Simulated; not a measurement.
# Sr_i (6-fold void) (−1) in a 56-atom cell of SrAl2S4 (Cccm), part 2 of 2

Aim: the structure, spin and electronic states of Sr_i (6-fold void) in SrAl2S4 (Cccm) with charge −1. The model is a cell of 56 host atoms with 1 Sr put in.

Plane-wave PAW DFT, PBEsol; relaxation and single points of a defect supercell at fixed charge in a uniform background.

So far: The starting structure; Relaxing the atoms, PBEsol.

## Step 3: Single point on the relaxed structure

Level of this step: plane-wave PAW DFT, PBEsol; single point of a charged defect supercell on the structure relaxed with PBEsol.

The relaxed structure is kept and the sampling changed to a 2×2×2 shifted mesh. This run also reports how far each state near the gap is spread, and the spin density at the nuclei.

The sampling is now a 2×2×2 shifted mesh.

Input file qm1_M1.point/input.yaml:

```yaml
crystal:
  checkpoint: "../qm1_M1.relax.run"
  host: checkpoint
total_charge: -1
basis:
  ecutwfc: 420
  xc_grid: 2
hamiltonian:
  xc: pbesol
kpoints:
  mp_grid: { grid: [2, 2, 2], shift: [0.5, 0.5, 0.5] }
magnetization:
  spin_polarized: true
  initial_magnetization: 1
  spin_locking: { lock_magnetization: hard }
scf:
  occupations: { method: fermi_dirac, width: 0.01 }
  max_iter: 60
output:
  forces: true
  eigenvalues: true
  charged_corrections:
    epsilon: [5.15, 4.65, 4.64]
    static_epsilon: [9.32, 8.46, 7.92]
    defect_position: [0.110877, 0.110877, 0.889123]
  eigenstates: { localisation: true }
  populations: true
  efg: {}
checkpoint:
  read: "../qm1_M1.relax.run"
  write: "../qm1_M1.point.run"
  compress: false
  write_wavefunctions: false
  write_every: 100000
```

Launch:

```
$ dft run input.yaml --threads 4 --pin off --max-ram 7536MiB --backend cpu --events-out ev --progress --plain --runs-dir out
```

Numbers of over 12 decimals in the logs are rounded to 6 here.

The program printed:

```text
[...]
crystal.checkpoint: the structure is that of <dir>, a `relax` run, at its step 7: its result, under pbesol at a charge of -1 e; 57 atoms read, 0 with a starting moment; crystal.structure_sha256 for this input is
Sr: output.efg is read without spin–orbit coupling, which moves field gradients at and beside such atoms by some per cent and up to a factor of two; PAW files take it under magnetization.noncollinear and magnetization.spin_orbit
[...]
Crystal: 57 atoms, lattice volume = 1277.713 Å³
Basis set: ecut = 420 eV, 24919 PW (Γ), exchange–correlation on 200×162×160 points (8 copies of the dense FFT grid, shifted against one another)
Bands: 223, of which v1, the nominal top of the filled ones, is band 166 counted from 1 (165 counted from 0)
Symmetry: 1 space group operations
[...]
k-points: 4 of 8 (time reversal used)
[...]
Stability of the state it starts from, as read at its close in the collinear treatment: not read negative (Ritz values of 1 − χ₀K, real part plus size of imaginary part, from 1.0 to 1.2, by its mixing steps under no symmetry); [...]
Starting moments: Σ|m| = 1 μB on 57 of 57 sites; this step starts from the density that it was given
[...]
iter 1 solved again at ethr=1.10e-5 eV; its pass at ethr=3.10e-3 eV (dr2=3.63e-2 eV) is discarded
SCF iter   1: F=—  HF=-68212.202191 eV  |F-HF|=—  |Δ(HF+E_count)|=         —  Δρ=6.90e-4 (↑6.90e-4 ↓3.51e-4)  dr2=5.63e-2  dr2_m=1.01e-3  M=1.000 μB ∫|m|=1.050 μB  β_m=0.30  ethr=1.10e-5  ⟨swp⟩=8.5  Hψ=14716  notcnv=0
eigensolver tolerance schedule calibrated: the retry pair's looser diagonalisation under-reported the residual by θ = 0.35 (0.14/decade); [...]
[...]
SCF iter   2: F=—  HF=-68212.198799 eV  |F-HF|=—  |Δ(HF+E_count)|=   3.39e-3  Δρ=4.93e-4 (↑4.93e-4 ↓2.24e-4)  dr2=1.87e-2  dr2_m=5.58e-4  M=1.000 μB ∫|m|=1.047 μB  β_m=0.51  ethr=8.13e-6  ⟨swp⟩=4.9  Hψ=2843  notcnv=0
[...]
SCF iter  12: F=-68212.201401 eV  HF=-68212.201401 eV  |F-HF|=1.02e-9  |Δ(HF+E_count)|=   1.04e-6  Δρ=2.51e-7 (↑2.51e-7 ↓2.40e-7)  dr2=6.45e-9  dr2_m=3.17e-10  M=1.000 μB ∫|m|=1.036 μB  ethr=1.48e-12  ⟨swp⟩=9.2  Hψ=8588  notcnv=0
SCF 1 converged in 12 iterations: F = -68212.201401 eV  dr2 = 6.45e-9
[...]
SCF converged after 12 iterations
[...]
Magnetization: 1.0000 μB (166.0000 up, 165.0000 down)
Absolute magnetization: 1.0362 μB (∫|ρ↑−ρ↓|, with the PAW one-centre terms)
[...]
Per-site moments (μB) at R_I (Å): [(0.015582, 1.248136), (0.00903592, 1.221812), (0.00827457, 1.224240), [... 54 left out ...]
Free energy (F): -68212.201401 eV
[...]
Internal energy: -68212.200314 eV  (E = F + TS)
E sigma→0 (E₀):  -68212.200857 eV
Entropy (-TS):   -0.001087 eV (-0.019 meV/atom)
Fermi energy:    8.672470 (↑ 8.719022, ↓ 8.600753) eV
[...]
--- Forces (eV/Å), atoms counted from 1 ---
  atom   1  Sr    -0.01116530     0.00727530     0.00255159
  atom   2  Sr     0.03583551    -0.00480104    -0.05050259
  [... 13 atoms left out ...]
  atom  16  Al     0.00963982     0.08188598     0.02188155
  [... 10 atoms left out ...]
  atom  27  S     -0.00369417     0.03745269    -0.00992046
  [... 2 atoms left out ...]
  atom  30  S     -0.03311410    -0.03026826    -0.04979175
  [... 3 atoms left out ...]
  atom  34  S      0.05285389     0.05134975     0.04089894
  [... 3 atoms left out ...]
  atom  38  S     -0.00162726    -0.02533598     0.00058328
  [... 3 atoms left out ...]
  atom  42  S      0.03467103    -0.01017873     0.00380638
  [... 1 atom left out ...]
  atom  44  S     -0.05479237     0.00467000    -0.03193286
  atom  45  S      0.04327239     0.06181840     0.03157944
  atom  46  S     -0.00439267    -0.00161259     0.07240538
  [... 10 atoms left out ...]
  atom  57  Sr    -0.01211569    -0.02380732     0.02121115
  max |Σ_I F_I| component: 1.43e-5 eV/Å
--- PAW observables at the nuclei: V_zz in 10²¹ V/m², potentials from the cell's mean, atoms counted from 1 ---
  [... 30 lines on atoms farther from the defect left out ...]
  atom  16  Al V_zz =    -1.036989   η = 0.3397   by run symmetry: allowed
            electrostatic potential = -1226.926622 V   contact ρ = 10041.591644 e/Å³   contact ρ_s (e/Å³): all electrons +0.196370, valence +0.199363
  [... 20 lines on atoms farther from the defect left out ...]
  atom  27  S  V_zz =    -4.582422   η = 0.7410   by run symmetry: allowed
[...]
atom  30  S  V_zz =    -4.605822   η = 0.6786   by run symmetry: allowed
[...]
atom  34  S  V_zz =    -4.596431   η = 0.7805   by run symmetry: allowed
[...]
atom  38  S  V_zz =    -4.568152   η = 0.7245   by run symmetry: allowed
[...]
atom  42  S  V_zz =    -4.699538   η = 0.6398   by run symmetry: allowed
[...]
atom  44  S  V_zz =    -4.601863   η = 0.6618   by run symmetry: allowed
[...]
atom  45  S  V_zz =    -4.741972   η = 0.6787   by run symmetry: allowed
[...]
atom  46  S  V_zz =    -4.594163   η = 0.7137   by run symmetry: allowed
[...]
atom  57  Sr V_zz =    -1.435080   η = 0.9256   by run symmetry: allowed
[...]
F Makov-Payne    = n/a  (the rows are of the electrons' constant alone; dft place-levels tells what screens the charge)
[...]
--- Band table (eV; the first three rows and the last of 8) ---
[...]
[... further k-points left out ...]
--- Löwdin populations: 57 sites ---
  site symbol       q [e]    m [muB]
     0     Sr      8.3520     0.0228
     1     Sr      8.5081     0.0055
  [... 13 atoms left out ...]
    15     Al      2.5345     0.0207
  [... 10 atoms left out ...]
    26      S      6.5882     0.0021
  [... 2 atoms left out ...]
    29      S      6.5855     0.0024
  [... 3 atoms left out ...]
    33      S      6.5882     0.0023
  [... 3 atoms left out ...]
    37      S      6.5840     0.0020
  [... 3 atoms left out ...]
    41      S      6.5888     0.0031
  [... 1 atom left out ...]
    43      S      6.5856     0.0031
    44      S      6.5911     0.0036
    45      S      6.5877     0.0032
  [... 10 atoms left out ...]
    56     Sr      8.4069     0.0003
  spilling = 0.016002 (of n_electrons = 331.000000)
```

It took 4.2 min on 4 threads of Arm Neoverse V1, shared host; peak memory 5.5 GiB; 16 min of CPU time.

Under PBEsol at a 2×2×2 shifted mesh the largest force component on this structure is 0.10 eV/Å, so it isn't at rest in these settings.

States next to the filling edge at the first k-point, on the run's own zero (eigenstates.tsv). The participation number counts the atoms that a state is spread over, of 57; bands count from 0.

| spin | band | energy (eV) | occupation | participation | largest share on | share |
| --- | --- | --- | --- | --- | --- | --- |
| down | 159 | 4.450 | 1.00 | 36.0 | S55 | 0.04 |
| down | 160 | 4.508 | 1.00 | 36.4 | S36 | 0.04 |
| down | 161 | 4.534 | 1.00 | 34.5 | S50 | 0.04 |
| down | 162 | 4.559 | 1.00 | 35.8 | S42 | 0.05 |
| down | 163 | 4.576 | 1.00 | 36.0 | S29 | 0.04 |
| down | 164 | 8.351 | 1.00 | 16.0 | Sr3 | 0.14 |
| down | 165 | 8.668 | 0.00 | 41.5 | Sr6 | 0.06 |
| down | 166 | 8.797 | 0.00 | 47.0 | Al22 | 0.04 |
| down | 167 | 8.822 | 0.00 | 47.0 | Sr5 | 0.06 |
| down | 168 | 8.838 | 0.00 | 48.6 | Sr8 | 0.04 |
| down | 169 | 8.911 | 0.00 | 48.9 | Sr5 | 0.05 |
| up | 160 | 4.502 | 1.00 | 36.3 | S36 | 0.04 |
| up | 161 | 4.527 | 1.00 | 34.9 | S50 | 0.04 |
| up | 162 | 4.553 | 1.00 | 36.3 | S42 | 0.05 |
| up | 163 | 4.569 | 1.00 | 36.1 | S29 | 0.04 |
| up | 164 | 8.321 | 1.00 | 16.1 | Sr3 | 0.14 |
| up | 165 | 8.570 | 1.00 | 38.6 | Sr7 | 0.07 |
| up | 166 | 8.761 | 0.01 | 47.8 | Al22 | 0.04 |
| up | 167 | 8.785 | 0.00 | 46.3 | Sr5 | 0.06 |
| up | 168 | 8.797 | 0.00 | 47.5 | Al18 | 0.04 |
| up | 169 | 8.870 | 0.00 | 50.0 | Sr5 | 0.04 |
| up | 170 | 8.957 | 0.00 | 43.5 | Sr57 | 0.05 |

Valence electrons by atom (Löwdin), nearest atoms first, with the excess over far atoms of the same element, which can also hold differences between inequivalent host sites (the log counts sites from 0):

| atom | distance from the centre (Å) | electrons | excess |
| --- | --- | --- | --- |
| Sr57 | 0.28 | 8.407 | 0.062 |
| S30 | 2.89 | 6.585 | 0.019 |
| S27 | 2.91 | 6.588 | 0.022 |
| S45 | 2.99 | 6.591 | 0.025 |
| S46 | 3.00 | 6.588 | 0.022 |
| S44 | 3.19 | 6.586 | 0.020 |
| S42 | 3.19 | 6.589 | 0.023 |
| S38 | 3.35 | 6.584 | 0.018 |

The atoms' spheres hold 0.26 of the 1 μB, none over 0.03 μB.

Contact couplings A = (2/3) μ0 ge μB gN μN ρs / (2S h), for each element's most abundant magnetic isotope:

| atom | isotope | distance from the centre (Å) | contact spin density (e/Å³) | A (MHz) |
| --- | --- | --- | --- | --- |
| Al24 | 27Al | 4.98 | 0.434 | 74.9 |
| Al20 | 27Al | 4.96 | 0.413 | 71.3 |
| Al15 | 27Al | 4.63 | 0.378 | 65.2 |
| Al10 | 27Al | 4.62 | 0.370 | 63.8 |
| Al17 | 27Al | 4.97 | 0.321 | 55.5 |
| Al9 | 27Al | 3.47 | 0.313 | 54.0 |
| Al21 | 27Al | 4.95 | 0.281 | 48.5 |
| Al11 | 27Al | 4.68 | 0.258 | 44.5 |
| Al14 | 27Al | 4.66 | 0.241 | 41.6 |
| Al18 | 27Al | 3.88 | 0.233 | 40.3 |

From the caveats of place-levels on the PBEsol run of this state at a 2×2×2 shifted mesh, each cut to its opening words:

- charge −1 (1 μB): it parts from the run at its places by a charge that spreads by about 4.3 Å along one vector (1.6 Å or more is wide), by its potential at epsilon [5.15, 4.65, [...]
- charge −1 (1 μB): a band-filling correction moves a carrier to the host's band edge, which changes its energy by -0.238 eV
- charge −1 (1 μB): the host's ions (past the first shell or, of a walk that freed a part, those that it held) aren't shown at rest: they stand up to 0.148 Å off their sites, 3.88 [...]
- charge −1 (1 μB): its displacements don't fall off away from the defect: farther atoms stand 0.075 Å off the host's places
- charge −1 (1 μB): its moments are held at its close (magnetization.spin_locking), by a field of 0.028 eV a Bohr magneton, and its energy and levels are of the state that this [...]

## Step 4: Summary of results

```json
{"charge": "−1", "total moment": "1.00 μB, locked in the input", "energy gained in the first finished relaxation of this state as set up": "2.03 eV, from the start as set up", "largest displacement from the places given at the start": "0.63 Å", "neighbours of Sr57": "S 3.05, S 3.08, S 3.09, S 3.10, S 3.11, S 3.11, S 3.12, S 3.13 Å", "states at the filling edge": "highest filled above lowest empty"}
```

At charge −1 the cell relaxes by 2.03 eV from its start (a figure that depends in part on that start) in its first finished relaxation; after the last one (PBEsol) atoms stand up to 0.63 Å from the places given at the start. place-levels (PBEsol) holds charge −1 at 1 μB, and puts (0/−1) at 3.84 eV (with band filling) above the valence top, with a gap of 3.80 eV. The energy fell by 2.032 eV from the randomly displaced start; against the sites as typed, Sr3 ends farthest off, by 0.63 Å, once the mean shift is taken out. Against a neutral run at the same places, place-levels reads the difference in charge as wide (4.29 Å where it is widest against the cell, wide from 1.60 Å); the carrier so read can be that of either run. Under PBEsol at a 2×2×2 shifted mesh, the highest filled level lies above the lowest empty one, over k-points or spin channels, under a smearing of 0.01 eV. Under PBEsol at a 2×2×2 shifted mesh, the place-levels run that reads this state adds a band-filling term of -0.24 eV, which it does where it finds carriers beyond a band edge of the host. Under PBEsol the spin or a carrier reads as spread out; as far as it is, those hyperfine couplings shrink as the cell grows and aren't those of a centre alone. Limits: PBEsol makes the gap too small and tends to spread out bound carriers; force components of up to 0.10 eV/Å remain in a run at the final settings.

[Logs are printed without paths, hosts, clocks, repeated set-up lines and the standing remarks that a program may print on its own settings, such as how far it seeks lower states.]

[Hosts, paths, dates, database ids (printed as entryN), source tags and the programs' standing remarks are cut or masked in the printed files.]

[A defect's name tells the site on which it was built; relaxed atoms can leave that site.]

[For some hosts the program warned that the k-mesh of the response run may be too coarse for force constants and the static dielectric constant; such warnings are not shown here.]
